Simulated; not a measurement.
Consider SiO2 (P2_1).

It takes space group P2_1 (No. 4, monoclinic). The conventional cell has a = 4.931 Å, b = 8.180 Å, c = 5.005 Å, α = 90.00°, β = 118.37°, γ = 90.00°. Si has 4 O at 1.60 to 1.61 Å nearest. Nearest to Si lie 4 O at 1.60 to 1.62 Å. Nearest to O lie 2 Si at 1.61 to 1.62 Å. Nearest to O lie 2 Si at 1.60 Å. Nearest to O lie 2 Si at 1.61 Å. Nearest to O lie 2 Si at 1.61 Å. Farther neighbours and most contacts between anions are not listed.

```yaml
crystal:
  lattice:
    - [4.93078, 0.00000, 0.00000]
    - [0.00000, 8.17971, 0.00000]
    - [-2.37805, 0.00000, 4.40403]
  atoms:
    - { symbol: Si, position: [0.58146, 0.93778, 0.34949] }
    - { symbol: Si, position: [0.74575, 0.56366, 0.30622] }
    - { symbol: Si, position: [0.41854, 0.43778, 0.65051] }
    - { symbol: Si, position: [0.25425, 0.06366, 0.69378] }
    - { symbol: O, position: [0.45118, 0.94627, 0.59022] }
    - { symbol: O, position: [0.65078, 0.75069, 0.30944] }
    - { symbol: O, position: [0.10911, 0.54542, 0.53410] }
    - { symbol: O, position: [0.67750, 0.51129, 0.96944] }
    - { symbol: O, position: [0.54882, 0.44627, 0.40978] }
    - { symbol: O, position: [0.34922, 0.25069, 0.69056] }
    - { symbol: O, position: [0.89089, 0.04542, 0.46590] }
    - { symbol: O, position: [0.32250, 0.01129, 0.03056] }
```

The cell and positions are those that the Materials Project relaxed with its own functionals (PBE, PBE+U or r2SCAN), kept fixed. At the settings of the band run the largest force is still 0.10 eV/Å.

Gaps computed with an electronic-structure code without a self-energy: LDA 5.51 eV, r2SCAN 6.35 eV and PBE0 8.27 eV.

Estimate the G0W0@LDA gap with 4×2×4 mesh, 974 empty bands, screening to 180 eV, PAW set soft_1 files.

About 8.73 eV: on its mesh the run moves the gap from 5.51 eV by +3.22 eV. Among the scalar-relativistic levels given, PBE0 is nearest (−0.46 eV). Bands and cutoff are finite, so the gap is not at the basis limit. The miss can reach some tenths of an eV and take either sign; the mesh is an error of its own. The 4×2×4 mesh is coarse for this cell (its supercell is 16 Å along the shortest edge). The RPA ε∞ on it, from the LDA start, is 2.18; such meshes misread the long-range screening, most where the gap is narrow.

Wall times in the study that this comes from, which may hold more runs than are used here (SiO2, 12 atoms), all on 1 × NVIDIA H100 80GB HBM3 (shared by up to 6 runs) with 3 threads of AMD EPYC 7R13 (Zen 3), shared host:

| run | level | k-mesh | cutoff | empty bands | screening cutoff | frequencies | wall time |
| --- | --- | --- | --- | --- | --- | --- | --- |
| SCF and bands | LDA | 6×4×6 | 420 eV | – | – | – | 17 s |
| G0W0 | LDA | 4×2×4 | 420 eV | 974 | 180 eV | contour deformation | 2.4 min |
| SCF and bands | r2SCAN | 6×4×6 | 500 eV | – | – | – | 16 s |
| SCF and bands | PBE0 | 4×2×4 | 420 eV | – | – | – | 32 s |

[Paths, hosts, dates, memory and timing lines, banners, echoed tables and standing remarks are left out of the program output.]

[Logs are printed without paths, hosts, clocks, repeated set-up lines and the standing remarks that a program may print on its own settings, such as how far it seeks lower states.]

[Runs of the session that timed out or met a known fault of the program may be left out.]

[Cells called generated may have been cut or substituted from an entry of the Crystallography Open Database or the Materials Project.]

[Hosts, paths, dates, database ids (printed as entryN), source tags and the programs' standing remarks are cut or masked in the printed files.]
